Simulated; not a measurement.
# Te_F (0) in a 64-atom cell of InF3 (R-3c)

Aim: the structure, spin and electronic states of Te_F in InF3 (R-3c) with charge 0. The model is a cell of 64 host atoms with 1 F taken out and 1 Te put in.

Calculated with an electronic-structure code; plane-wave PAW DFT, PBEsol; relaxation and single points of a defect supercell.

**1. The structure**

The cell holds 64 atoms: 16 In, 47 F and 1 Te. Cell: a = 11.500 Å, b = 11.500 Å, c = 11.500 Å, α = 55.9°, β = 55.9°, γ = 55.9°. It derives from InF3 (space group R-3c). Nearest the centre at fractional (0.313, 0.437, 0.625): Te16 at 0.00 Å, In57 at 2.08 Å, In10 at 2.08 Å, F11 at 2.93 Å, F19 at 2.93 Å, F12 at 2.93 Å, F36 at 2.93 Å, F30 at 2.95 Å.

Coordinates:

```xyz
64
Lattice="5.3935 3.1140 9.6680 -5.3935 3.1140 9.6680 0.0000 -6.2279 9.6680" Properties=species:S:1:pos:R:3 pbc="T T T"
In    0.0000    0.0000    0.0000
In    0.0000    0.0000    7.2510
F     1.6810   -0.2024    8.4595
F    -1.0158   -1.3546    8.4595
F     0.6652   -1.5570    6.0425
F     1.0158    1.3546    6.0425
F    -1.6810    0.2024    6.0425
F    -0.6652    1.5570    8.4595
In    0.0000   -3.1140    4.8340
In    0.0000   -3.1140   12.0850
F     1.6810   -3.3163   13.2935
F    -1.0158   -4.4686   13.2935
F     0.6652   -4.6709   10.8765
F     1.0158   -1.7594   10.8765
F    -1.6810   -2.9116   10.8765
Te   -0.6652   -1.5570   13.2935
In   -2.6968    1.5570    4.8340
In   -2.6968    1.5570   12.0850
F    -1.0158    1.3546   13.2935
F    -3.7125    0.2024   13.2935
F    -2.0315    0.0000   10.8765
F    -1.6810    2.9116   10.8765
F    -4.3778    1.7594   10.8765
F    -3.3620    3.1140   13.2935
In   -2.6968   -1.5570    9.6680
In   -2.6968   -1.5570   16.9190
F    -1.0158   -1.7594   18.1275
F    -3.7125   -2.9116   18.1275
F    -2.0315   -3.1140   15.7105
F    -1.6810   -0.2024   15.7105
F    -4.3778   -1.3546   15.7105
F    -3.3620    0.0000   18.1275
In    2.6968    1.5570    4.8340
In    2.6968    1.5570   12.0850
F     4.3778    1.3546   13.2935
F     1.6810    0.2024   13.2935
F     3.3620    0.0000   10.8765
F     3.7125    2.9116   10.8765
F     1.0158    1.7594   10.8765
F     2.0315    3.1140   13.2935
In    2.6968   -1.5570    9.6680
In    2.6968   -1.5570   16.9190
F     4.3778   -1.7594   18.1275
F     1.6810   -2.9116   18.1275
F     3.3620   -3.1140   15.7105
F     3.7125   -0.2024   15.7105
F     1.0158   -1.3546   15.7105
F     2.0315    0.0000   18.1275
In    0.0000    3.1140    9.6680
In    0.0000    3.1140   16.9190
F     1.6810    2.9116   18.1275
F    -1.0158    1.7594   18.1275
F     0.6652    1.5570   15.7105
F     1.0158    4.4686   15.7105
F    -1.6810    3.3163   15.7105
F    -0.6652    4.6709   18.1275
In    0.0000    0.0000   14.5020
In    0.0000    0.0000   21.7530
F     1.6810   -0.2024   22.9615
F    -1.0158   -1.3546   22.9615
F     0.6652   -1.5570   20.5445
F     1.0158    1.3546   20.5445
F    -1.6810    0.2024   20.5445
F    -0.6652    1.5570   22.9615
```

Screening for the image-charge correction: ε∞ = (2.34, 2.34, 2.39), ε0 = (6.02, 6.02, 6.89), computed on the host (DFPT, PBEsol).

The cell's shortest repeat is 10.8 Å.

The total moment is held at 1 μB.

**2. Geometry, PBEsol**

Each atom starts 0.03 Å or so off its site in a random direction: a symmetric start keeps its symmetry, and would miss off-centre moves and Jahn–Teller distortions. Forces are taken at the zone centre alone. The electron count is odd, so at least one spin is unpaired; this run locks the moment at 1 μB.

The input, q0_M1.relax/input.yaml:

```yaml
crystal:
  lattice:
    - [2.69676968, 1.5569807, 4.83400225]
    - [-2.69676968, 1.5569807, 4.83400225]
    - [0.0, -3.1139614, 4.83400225]
  atoms:
    - { symbol: In, position: [0.0, 0.0, 0.0] }
    - { symbol: In, position: [0.5, 0.5, 0.5] }
    - { symbol: F, position: [0.87334068, 0.25, 0.62665932] }
    - { symbol: F, position: [0.25, 0.62665932, 0.87334068] }
    - { symbol: F, position: [0.37334068, 0.12665932, 0.75] }
    - { symbol: F, position: [0.75, 0.37334068, 0.12665932] }
    - { symbol: F, position: [0.12665932, 0.75, 0.37334068] }
    - { symbol: F, position: [0.62665932, 0.87334068, 0.25] }
  supercell: [2, 2, 2]
  defects: [{ substitution: { at: 15, symbol: Te } }]
basis:
  ecutwfc: 420
  xc_grid: 2
hamiltonian:
  xc: pbesol
kpoints:
  mp_grid: { grid: [1, 1, 1] }
magnetization:
  spin_polarized: true
  initial_magnetization: 1
  spin_locking: { lock_magnetization: hard }
scf:
  occupations: { method: fixed }
  max_iter: 60
output:
  forces: true
  charged_corrections: { epsilon: [2.34, 2.34, 2.39], static_epsilon: [6.02, 6.02, 6.89] }
relax:
  f_tol: 0.03
  max_steps: 80
  random_displacement: { amplitude: 0.03, seed: 9675 }
checkpoint:
  write: "../q0_M1.relax.run"
  compress: false
  write_wavefunctions: true
  write_every: 100000
```

Command:

```bash
$ dft run input.yaml --threads 4 --pin off --max-ram 6594MiB --backend cpu --events-out ev --progress --plain --runs-dir out
```

Numbers of over 12 decimals in the logs are rounded to 6 here.

Log:

```text
[... repeated set-up lines and file paths are left out, and long positions are rounded to six places ...]
Engine: dft, aarch64-unknown-linux-gnu
Pseudopotentials: kind: paw
Pseudopotential: In, paw, valence charge 13, recommended cutoff 420 eV (normal), In.paw
Pseudopotential: F, paw, valence charge 7, recommended cutoff 420 eV (normal), F.paw
Pseudopotential: Te, paw, valence charge 16, recommended cutoff 420 eV (normal), Te.paw
Functional definition: PBEsol
  exchange = pbesol_x
  correlation = pbesol_c
Crystal: 64 atoms, lattice volume = 974.261 Å³
Basis set: ecut = 420 eV, 19017 PW (Γ), exchange–correlation on 160×160×160 points (8 copies of the dense FFT grid, shifted against one another)
Bands: 341, of which v1, the nominal top of the filled ones, is band 277 counted from 1 (276 counted from 0)
Symmetry: 1 space group operations
k-points: 1
Non-local potential: In, projectors of the file, l = 0: 2, l = 1: 2, l = 2: 2, l = 3: 2
Non-local potential: F, projectors of the file, l = 0: 2, l = 1: 2, l = 2: 1
Non-local potential: Te, projectors of the file, l = 0: 2, l = 1: 2, l = 2: 2, l = 3: 2
PAW form: soft (Blöchl's): semilocal exchange-correlation on the pseudo side does not see the compensation charge
PAW frozen core: In, regenerated for the run's functional, and the local potential with it (the file was generated under x = pbe(κ = 0.804, μ = 0.219515), c = pbe(β = 0.066725))
PAW frozen core: F, regenerated for the run's functional, and the local potential with it (the file was generated under x = pbe(κ = 0.804, μ = 0.219515), c = pbe(β = 0.066725))
PAW frozen core: Te, regenerated for the run's functional, and the local potential with it (the file was generated under x = pbe(κ = 0.804, μ = 0.219515), c = pbe(β = 0.066725))
PAW one-centre angular grid: In, 590 points (default); XC on 64 Gauss nodes
PAW one-centre angular grid: F, 110 points (default); XC on 64 Gauss nodes
PAW one-centre angular grid: Te, 590 points (default); XC on 64 Gauss nodes
Initial density: superposition of atomic densities (chi_scale 0.1, normalization cell, long waves 7 % of neutral atoms (reshape's long-wave potential 1.07 eV rms, cloud 1.99 Å wide))
Starting moments: Σ|m| = 1 μB on 64 of 64 sites
Initial wavefunctions: pseudopotential atomic-orbital guess
Functional: x = pbesol(κ = 0.804, μ = 0.123457), c = pbesol(β = 0.046)
SCF iter   1: F=—  HF=-132994.149091 eV  |F-HF|=—  |Δ(HF+E_count)|=         —  Δρ=6.37e-2 (↑5.92e-2 ↓6.37e-2)  dr2=1.54e2  dr2_m=9.60e-1  M=1.000 μB ∫|m|=1.093 μB  β_m=0.30  ethr=3.10e-3  ⟨swp⟩=5.0  Hψ=2338  notcnv=0  defer=124
preconditioner: auto → Resta (q_TF=auto, 2.483 Å⁻¹)  ε∞=3.3  [insulator: Δε(μ)=0.090 eV  Ē_g=18.125 eV  n_scr=264 (ndim 8)  ℏωp=27.7 eV  f_vac=0.137  ε∞_Penn≈3.3]
spin=Collinear: Resta preconditioning applied to the charge; magnetization (m = ρ↑ − ρ↓) channel mixes plain (no charge-response kernel on spin).
SCF iter   2: F=—  HF=-132959.612194 eV  |F-HF|=—  |Δ(HF+E_count)|=    3.45e1  Δρ=3.27e-2 (↑2.96e-2 ↓3.27e-2)  dr2=5.10e1  dr2_m=2.87e-1  M=1.000 μB ∫|m|=1.074 μB  β_m=0.43  ethr=3.10e-3  ⟨swp⟩=3.5  Hψ=1315  notcnv=0  defer=125
SCF iter   3: F=—  HF=-132945.685999 eV  |F-HF|=—  |Δ(HF+E_count)|=    1.39e1  Δρ=1.71e-2 (↑1.33e-2 ↓1.71e-2)  dr2=6.99e0  dr2_m=2.24e-1  M=1.000 μB ∫|m|=1.134 μB  β_m=0.44  ethr=3.10e-3  ⟨swp⟩=3.0  Hψ=1315  notcnv=0  defer=118
SCF iter   4: F=—  HF=-132943.683652 eV  |F-HF|=—  |Δ(HF+E_count)|=    2.00e0  Δρ=6.64e-3 (↑4.74e-3 ↓6.64e-3)  dr2=1.10e0  dr2_m=9.55e-2  M=1.000 μB ∫|m|=1.113 μB  β_m=0.55  ethr=1.26e-3  ⟨swp⟩=2.0  Hψ=1202  notcnv=0  defer=118
SCF iter   5: F=—  HF=-132943.405786 eV  |F-HF|=—  |Δ(HF+E_count)|=   2.78e-1  Δρ=2.45e-3 (↑1.76e-3 ↓2.45e-3)  dr2=1.68e-1  dr2_m=1.23e-2  M=1.000 μB ∫|m|=1.090 μB  β_m=0.67  ethr=1.98e-4  ⟨swp⟩=2.0  Hψ=1306  notcnv=0  defer=123
SCF iter   6: F=—  HF=-132943.421575 eV  |F-HF|=—  |Δ(HF+E_count)|=   1.58e-2  Δρ=7.32e-4 (↑7.02e-4 ↓7.32e-4)  dr2=2.12e-2  dr2_m=3.02e-4  M=1.000 μB ∫|m|=1.077 μB  β_m=0.73  ethr=3.04e-5  ⟨swp⟩=3.0  Hψ=1144  notcnv=0  defer=125
SCF iter   7: F=—  HF=-132943.429980 eV  |F-HF|=—  |Δ(HF+E_count)|=   8.40e-3  Δρ=4.42e-4 (↑4.42e-4 ↓4.42e-4)  dr2=5.88e-3  dr2_m=2.05e-5  M=1.000 μB ∫|m|=1.071 μB  β_m=0.70  ethr=3.84e-6  ⟨swp⟩=2.0  Hψ=1167  notcnv=0  defer=125
SCF iter   8: F=—  HF=-132943.432078 eV  |F-HF|=—  |Δ(HF+E_count)|=   2.10e-3  Δρ=1.09e-4 (↑1.02e-4 ↓1.09e-4)  dr2=4.03e-4  dr2_m=4.71e-6  M=1.000 μB ∫|m|=1.069 μB  β_m=0.75  ethr=1.06e-6  ⟨swp⟩=2.0  Hψ=1083  notcnv=0  defer=125
SCF iter   9: F=—  HF=-132943.432710 eV  |F-HF|=—  |Δ(HF+E_count)|=   6.32e-4  Δρ=4.69e-5 (↑4.29e-5 ↓4.69e-5)  dr2=6.18e-5  dr2_m=9.40e-7  M=1.000 μB ∫|m|=1.069 μB  β_m=0.82  ethr=7.29e-8  ⟨swp⟩=2.0  Hψ=1124  notcnv=0  defer=125
SCF iter  10: F=—  HF=-132943.432811 eV  |F-HF|=—  |Δ(HF+E_count)|=   1.01e-4  Δρ=3.30e-5 (↑3.24e-5 ↓3.30e-5)  dr2=2.65e-5  dr2_m=9.43e-8  M=1.000 μB ∫|m|=1.069 μB  β_m=0.70  ethr=4.07e-9  ⟨swp⟩=4.0  Hψ=2085  notcnv=0
SCF iter  11: F=-132943.432819 eV  HF=-132943.432816 eV  |F-HF|=2.73e-6  |Δ(HF+E_count)|=   4.86e-6  Δρ=5.87e-6 (↑5.60e-6 ↓5.87e-6)  dr2=1.13e-6  dr2_m=2.31e-8  M=1.000 μB ∫|m|=1.069 μB  ethr=4.07e-9  ⟨swp⟩=3.0  Hψ=1736  notcnv=0
SCF 1 converged in 11 iterations: F = -132943.432819 eV  dr2 = 1.13e-6
  greatest PAW one-centre occupation: 1.001 electrons in one spin orbital (limit 2), on the Te atom at site 15 (counted from 0), in its partial waves of l = 2
relax step   1: F+E_penalty+E_count = -132943.43281862 eV  Δ(F+E_penalty+E_count) = +0.000e0 eV  max|allowed force component| = 1.364e1 eV/Å  Δτ_max = 0.0000 Å  (11 SCF iters, dr2 threshold 2.25e-5 eV, accepted)
[... the SCF cycles and remarks between the steps are left out from here to the last step ...]
relax step   2: F+E_penalty+E_count = -132948.74669884 eV  Δ(F+E_penalty+E_count) = -5.314e0 eV  max|allowed force component| = 5.794e0 eV/Å  Δτ_max = 0.1990 Å  (6 SCF iters, dr2 threshold 1.00e-4 eV, accepted)
relax step   3: F+E_penalty+E_count = -132950.32808559 eV  Δ(F+E_penalty+E_count) = -1.581e0 eV  max|allowed force component| = 3.583e0 eV/Å  Δτ_max = 0.1946 Å  (6 SCF iters, dr2 threshold 1.00e-4 eV, accepted)
relax step   4: F+E_penalty+E_count = -132951.14558216 eV  Δ(F+E_penalty+E_count) = -8.175e-1 eV  max|allowed force component| = 1.785e0 eV/Å  Δτ_max = 0.1948 Å  (6 SCF iters, dr2 threshold 1.00e-4 eV, accepted)
relax step   5: F+E_penalty+E_count = -132951.59086010 eV  Δ(F+E_penalty+E_count) = -4.453e-1 eV  max|allowed force component| = 1.126e0 eV/Å  Δτ_max = 0.2000 Å  (6 SCF iters, dr2 threshold 1.00e-4 eV, accepted)
relax step   6: F+E_penalty+E_count = -132951.79620590 eV  Δ(F+E_penalty+E_count) = -2.053e-1 eV  max|allowed force component| = 1.981e-1 eV/Å  Δτ_max = 0.2000 Å  (6 SCF iters, dr2 threshold 1.00e-4 eV, accepted)
relax step   7: F+E_penalty+E_count = -132951.83246839 eV  Δ(F+E_penalty+E_count) = -3.626e-2 eV  max|allowed force component| = 1.134e-1 eV/Å  Δτ_max = 0.0947 Å  (7 SCF iters, dr2 threshold 2.45e-6 eV, accepted)
relax step   8: F+E_penalty+E_count = -132951.83926408 eV  Δ(F+E_penalty+E_count) = -6.796e-3 eV  max|allowed force component| = 1.299e-1 eV/Å  Δτ_max = 0.0384 Å  (8 SCF iters, accepted)
relax step   9: F+E_penalty+E_count = -132951.84153316 eV  Δ(F+E_penalty+E_count) = -2.269e-3 eV  max|allowed force component| = 1.778e-2 eV/Å  Δτ_max = 0.0140 Å  (5 SCF iters, dr2 threshold 5.54e-6 eV, accepted)
iter 1 solved again at ethr=3.23e-10 eV; its pass at ethr=3.10e-3 eV (dr2=1.79e-6 eV) is discarded
SCF iter   1: F=—  HF=-132951.841533 eV  |F-HF|=—  |Δ(HF+E_count)|=         —  Δρ=6.06e-6 (↑6.05e-6 ↓6.06e-6)  dr2=1.79e-6  dr2_m=1.03e-8  M=1.000 μB ∫|m|=1.087 μB  β_m=0.30  ethr=3.23e-10  ⟨swp⟩=1.0  Hψ=1708  notcnv=0  defer=115
SCF iter   2: F=—  HF=-132951.841533 eV  |F-HF|=—  |Δ(HF+E_count)|=   3.89e-8  Δρ=4.35e-6 (↑4.29e-6 ↓4.35e-6)  dr2=1.04e-6  dr2_m=6.23e-9  M=1.000 μB ∫|m|=1.087 μB  β_m=0.65  ethr=3.23e-10  ⟨swp⟩=1.0  Hψ=567  notcnv=0  defer=115
SCF iter   3: F=—  HF=-132951.841534 eV  |F-HF|=—  |Δ(HF+E_count)|=   3.04e-7  Δρ=2.14e-6 (↑2.14e-6 ↓2.12e-6)  dr2=1.46e-7  dr2_m=2.77e-10  M=1.000 μB ∫|m|=1.087 μB  β_m=0.60  ethr=1.88e-10  ⟨swp⟩=2.0  Hψ=1024  notcnv=0  defer=115
SCF iter   4: F=-132951.841534 eV  HF=-132951.841534 eV  |F-HF|=7.13e-9  |Δ(HF+E_count)|=   2.18e-8  Δρ=5.85e-7 (↑5.61e-7 ↓5.85e-7)  dr2=1.20e-8  dr2_m=3.10e-11  M=1.000 μB ∫|m|=1.087 μB  ethr=1.81e-11  ⟨swp⟩=3.5  Hψ=1700  notcnv=0
SCF 10 converged in 4 iterations: F = -132951.841534 eV  dr2 = 1.20e-8
relax step  10: F+E_penalty+E_count = -132951.84153368 eV  Δ(F+E_penalty+E_count) = -5.178e-7 eV  max|allowed force component| = 1.779e-2 eV/Å  Δτ_max = 0.0000 Å  (4 SCF iters, accepted)
NSCF: frozen V_eff on 1 k-points
the band table was solved once a step of the walk had ended and its energy, with any forces and stress, was formed, with the checks that follow a solve (2830 applications of the Hamiltonian). They found nothing against the state; [...]
SCF converged after 4 iterations
Magnetization: 1.0000 μB (277.0000 up, 276.0000 down)
Absolute magnetization: 1.0909 μB (∫|ρ↑−ρ↓|, with the PAW one-centre terms)
Spin contamination: 0.0033 ħ² per cell (⟨S²⟩ above its minimum at these occupations)
Per-site moments (μB) at R_I (Å): [(3.3320963288760146e-5, 0.853925), (-1.609567738798122e-5, 0.854370), (2.222929672521986e-6, 0.855213), [... 61 left out ...]
Free energy (F): -132951.841534 eV
Harris-Foulkes:  -132951.841534 eV  (|F-HF|=7.13e-9)
Internal energy: -132951.841534 eV  (E = F + TS)
E sigma→0 (E₀):  -132951.841534 eV
Fermi energy:    4.161320 (↑ 4.161320, ↓ 3.745545) eV
--- Per-component energies (eV) ---
  E_band       = -3474.621430
  E_kinetic    = 13780.413048
  E_local      = -52799.443158  (includes V_loc(G=0)·N_el)
  E_nonlocal   = 9147.333781
  E_hartree    = 20651.747436
  E_xc         = -7170.318541
  E_vxc        = -6391.492241  (∫ρ·V_xc dr)
  E_paw        = -79163.271154  (= ΣΔE_a)
  E_vpaw       = -8515.023063  (= ΣTr[D̂ρ^β])
  E_aug_tail   = 0.096007  (compensation charges beyond the density's cutoff)
  E_ewald      = -37404.543011
  E_core_change = 6.144059  (= ΣΔE_core)
  E_smearing   = -0.000000  (= −TS)
  E_closure    = -0.000000  (closes the sum)
  Σ components = -132951.841534   (vs F -132951.841534, Δ=0.00e0)
--- Forces (eV/Å), atoms counted from 1 ---
  atom   1  In     0.00402019    -0.00962470    -0.01572047
  atom   2  In    -0.00485948    -0.00013826     0.00754332
  [... 7 atoms left out ...]
  atom  10  In     0.00394566     0.01054658     0.00026632
  atom  11  F     -0.00309488    -0.00032183     0.00026257
  atom  12  F      0.00665064     0.00250724    -0.00152301
  [... 1 atom left out ...]
  atom  14  F      0.00145958    -0.00171719    -0.00027920
  atom  15  F      0.00214126    -0.00637605     0.00489235
  atom  16  Te    -0.01779229    -0.00259476    -0.00333348
  [... 2 atoms left out ...]
  atom  19  F      0.00291208     0.00016356    -0.00135254
  [... 10 atoms left out ...]
  atom  30  F      0.00010739     0.00677084    -0.00143562
  [... 16 atoms left out ...]
  atom  47  F     -0.00047158     0.00167980    -0.00114021
  [... 9 atoms left out ...]
  atom  57  In     0.01244233    -0.01169236     0.00479042
  [... 7 atoms left out ...]
  max |Σ_I F_I| component: 8.14e-6 eV/Å
--- Band table (eV) ---
  k-point 0 ↑: bands = ["-31.6391", "-31.5971", "-31.5588", "-31.4073", [... 333 left out ...] "15.1180", "15.2546", "15.2760", "15.3669"]
  k-point 0 ↓: bands = ["-31.4741", "-31.4616", "-31.4238", "-31.3751", [... 333 left out ...] "15.1602", "15.2744", "15.2884", "15.4109"]
--- Relaxed structure (10 steps of the walk, 10 accepted, 0 SCFs on fresh bases) ---
  F+E_penalty+E_count = -132951.84153368 eV   max|allowed force component| = 1.779e-2 eV/Å
  atoms:
    - { symbol: In, position: [-0.001484, -0.001781, -0.002705] }
    - { symbol: In, position: [0.255506, 0.245450, 0.251603] }
    [... 7 atoms left out ...]
    - { symbol: In, position: [0.241458, 0.240365, 0.764635] }
    - { symbol: F, position: [0.437439, 0.121973, 0.815688] }
    - { symbol: F, position: [0.110786, 0.299389, 0.965363] }
    [... 1 atom left out ...]
    - { symbol: F, position: [0.375281, 0.182397, 0.568785] }
    - { symbol: F, position: [0.048562, 0.345938, 0.699442] }
    - { symbol: Te, position: [0.218403, 0.531225, 0.625022] }
    [... 2 atoms left out ...]
    - { symbol: F, position: [0.450345, 0.638838, 0.284522] }
    [... 10 atoms left out ...]
    - { symbol: F, position: [0.403534, 0.701103, 0.550524] }
    [... 16 atoms left out ...]
    - { symbol: F, position: [0.567329, 0.374406, 0.681017] }
    [... 9 atoms left out ...]
    - { symbol: In, position: [0.509196, 0.508262, 0.485238] }
    [... 7 atoms left out ...]
```

Run time: 2.2 min. Hardware: 4 threads of Arm Neoverse V2, shared host; peak memory 2.3 GiB; 8.4 min of CPU time.

Relaxation path:

```
step  energy less that of the first step (eV)  largest force component (eV/Å)
   1                                   0.0000                         13.6353
   2                                  -5.3139                          5.7939
   3                                  -6.8953                          3.5835
   4                                  -7.7128                          1.7846
   5                                  -8.1580                          1.1259
   6                                  -8.3634                          0.1981
   7                                  -8.3996                          0.1134
   8                                  -8.4064                          0.1299
   9                                  -8.4087                          0.0178
  10                                  -8.4087                          0.0178
```

The atoms that moved most (Å, from the sites as typed, ahead of the random displacement, the mean shift of all atoms taken out):

```
atom      dx      dy      dz  length
Te16  -1.024   0.000   0.000   1.024
 F15   0.075  -0.215  -0.297   0.374
 F30   0.074   0.214   0.295   0.372
 F19  -0.003   0.266  -0.009   0.266
 F12  -0.004  -0.266   0.009   0.266
 F59  -0.092  -0.203   0.069   0.233
 F20  -0.090   0.203  -0.068   0.232
 F62   0.118  -0.064   0.102   0.169
```

The largest force component ends at 0.0178 eV/Å, within the tolerance of 0.03 eV/Å. The energy fell by 8.41 eV, counted from the randomly displaced start.

Neighbours of Te16 at the end:

```
atom  distance (Å)
In57         2.702
In10         2.703
 F29         2.872
 F21         2.873
 F20         2.885
 F59         2.885
 F30         3.134
 F15         3.136
```

(Continued in part 2 of 2.)

[Logs are printed without paths, hosts, clocks, repeated set-up lines and the standing remarks that a program may print on its own settings, such as how far it seeks lower states.]

[Hosts, paths, dates, database ids (printed as entryN), source tags and the programs' standing remarks are cut or masked in the printed files.]

[A defect's name tells the site on which it was built; relaxed atoms can leave that site.]

[For some hosts the program warned that the k-mesh of the response run may be too coarse for force constants and the static dielectric constant; such warnings are not shown here.]
